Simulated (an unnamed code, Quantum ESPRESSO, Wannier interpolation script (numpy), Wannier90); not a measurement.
# TePb: topological class of the filled bands

Do the filled bands of TePb carry a topological index?

Program: the unnamed code. Level of theory: PBE, plane waves, spinors with spin–orbit coupling. Results are calculated unless marked as measured.

### Step 1. Starting point

The structure is cubic, space group Fm-3m (No. 225). Conventional cell: a = 6.462 Å, b = 6.462 Å, c = 6.462 Å, α = 90.00°, β = 90.00°, γ = 90.00°. Nearest to Te lie 6 Pb at 3.23 Å. Pb has 6 Te at 3.23 Å nearest. Farther neighbours and most contacts between anions are not listed.

The cell is taken from the Crystallography Open Database. 

### Step 2. Self-consistent run, the unnamed code

Spin–orbit coupling can change the order of the bands, so the run uses two-component states.

Contents of input.yaml:

```yaml
crystal:
  lattice:
    - [0.0, 3.231, 3.231]
    - [3.231, 0.0, 3.231]
    - [3.231, 3.231, 0.0]
  atoms:
    - { symbol: Te, position: [0.5, 0.5, 0.5] }
    - { symbol: Pb, position: [0.0, 0.0, 0.0] }
kpoints:
  mp_grid: { grid: [6, 6, 6] }
  band_path:
    path:
      - [0.0, 0.0, 0.0]
      - [0.5, 0.0, 0.5]
      - [0.625, 0.25, 0.625]
      - [0.375, 0.375, 0.75]
      - [0.0, 0.0, 0.0]
      - [0.5, 0.5, 0.5]
    npoints: 15
scf:
  occupations: { method: fermi_dirac, width: 0.05 }
  n_extra_bands: 8
  max_iter: 120
hamiltonian:
  xc: pbe
  pseudopotentials: { kind: nc_fr }
magnetization:
  noncollinear: true
  spin_orbit: true
basis:
  ecutwfc: 870.0
output:
  write_bands: true
  eigenvalues: true
checkpoint:
  write: ck
```

Started as:

```sh
dft run input.yaml --threads 2 --pin off --max-ram 6144MiB --backend cpu --events-out ev --progress --plain --runs-dir out
```

Numbers of over 12 decimals in the logs are rounded to 6 here.

Log:

```text
Warning: basis.ecutwfc = 870 eV is below the records' recommended 1088.45545 eV, and the density's cutoff is lower with it unless basis.ecutrho_ratio is high enough to keep the records' density cutoff: compare with a run at a higher cutoff
scf.n_extra_bands = 8 over 30 filled bands (N_el = 30.0): the run solves 38 bands
Engine: dft, aarch64-unknown-linux-gnu
Pseudopotentials: kind: nc_fr
[...]
k-point 0: bands = [... 26 lower, 7.9986, 7.9986, 7.9986, 7.9986, 11.6146, 11.6146, 13.7476, 13.7476, ... 4 higher]
  k-point 1: bands = [... 26 lower, 8.0517, 8.0517, 8.2783, 8.2783, 10.8805, 10.8805, 12.4599, 12.4599, ... 4 higher]
  k-point 2: bands = [... 26 lower, 8.2183, 8.2183, 8.7488, 8.7488, 9.7153, 9.7153, 10.9879, 10.9879, ... 4 higher]
  k-point 15: bands = [... 26 lower, 5.5770, 5.5770, 7.7602, 7.7602, 11.5982, 11.5982, 13.3948, 13.3948, ... 4 higher]
[key lines of the parts left out:]
SCF converged after 7 iterations
Magnetization: |M| = 0.0000 μB,  M = (+0.0000, +0.0000, +0.0000) μB
Free energy (F): -4761.756215 eV
Fermi energy:    9.082305 eV
```

It took 34 s on 2 threads of Arm Neoverse V2, shared host; peak memory 0.76 GiB.

Read from the output:

* Fermi energy: 9.082 eV
* gap, the smaller of mesh and path: 0.09 eV

The run, held to time reversal, converged; its Fermi energy lies at 9.08 eV on this program's zero.

The cutoff lies under the one recommended for these potentials, to save time; total energies need not be converged at it.

### Step 3. Topological invariants

The run restarts from the converged density, follows the filled states over planes of the zone, and reads parities where the symmetry of the state allows it.

input.yaml, the sections that differ from step 2:

```yaml
kpoints:
  mp_grid: { grid: [6, 6, 6] }
checkpoint:
  read: ck
output:
  topological_invariants: true
# crystal, scf, hamiltonian, magnetization, basis: as in step 2
```

Log:

```text
[...]
Crystal: 2 atoms, lattice volume = 67.459 Å³
Basis set: ecut = 870 eV, 3839 PW (Γ)
Bands: 38, of which v1, the nominal top of the filled ones, is band 30 counted from 1 (29 counted from 0)
Symmetry: 48 space group operations + 48 with time reversal
[...]
k-points: 16 of 216
[...]
Z2 = 0;(000), z4 = 0
  bands 30 and 31 are separated throughout the zone, as estimated from the states at the SCF's k-points
  smallest direct gap kept (no minimum is searched for): 0.0907 eV, known to 5.2e-4 eV, at k = (0.0000, 0.0000, -0.5000) in reciprocal vectors
  plane       ν
  k1 = 0      0
  k1 = 1/2    0
  k2 = 0      0
  k2 = 1/2    0
  k3 = 0      0
  k3 = 1/2    0
[key lines of the parts left out:]
Converged-ψ floor refinement (derivative, response, wavefunction or occupation consumer): ⟨swp⟩=6.8  Hψ=2986  notcnv=0
SCF converged after 2 iterations
Magnetization: |M| = 0.0000 μB,  M = (+0.0000, +0.0000, +0.0000) μB
Free energy (F): -4761.756215 eV
Fermi energy:    9.082314 eV
```

Elapsed: 99 s, on 2 threads; peak memory 1.6 GiB.

Planes of the zone:

```csv
normal,place,result
b1,centre,ν = 0
b1,face,ν = 0
b2,centre,ν = 0
b2,face,ν = 0
b3,centre,ν = 0
b3,face,ν = 0
```

Odd-parity filled bands at the time-reversal-invariant points:

```csv
k,odd bands
"(0.0, 0.0, 0.0)",6
"(0.0, 0.0, 0.5)",14
"(0.0, 0.5, 0.0)",14
"(0.0, 0.5, 0.5)",6
"(0.5, 0.0, 0.0)",14
"(0.5, 0.0, 0.5)",6
"(0.5, 0.5, 0.0)",6
"(0.5, 0.5, 0.5)",14
```

These indices vanish; phases protected by mirrors or rotations are not tested by them.

### Step 4. Summary of results

```yaml
direct_gap_between_filled_and_empty_bands: open
z_indices: 0;(000)
z_index_from_parities: 0
```

These indices vanish; phases protected by mirrors or rotations are not tested by them.

[Logs and program files are shortened in this print: banners, set-up blocks, solver, clock and traceback lines can be left out without a mark of their own.]

[Logs are printed without paths, hosts, clocks, repeated set-up lines and the standing remarks that a program may print on its own settings, such as how far it seeks lower states.]

[Hosts, paths, dates, database ids (printed as entryN), source tags and the programs' standing remarks are cut or masked in the printed files.]

[Where a cell is said to come from a database of computed structures, the database is the Materials Project.]

[Lattice constants of own cells that a recipe calls measured were typed without a cited source.]

[This study's Quantum ESPRESSO runs used version 7.5.]
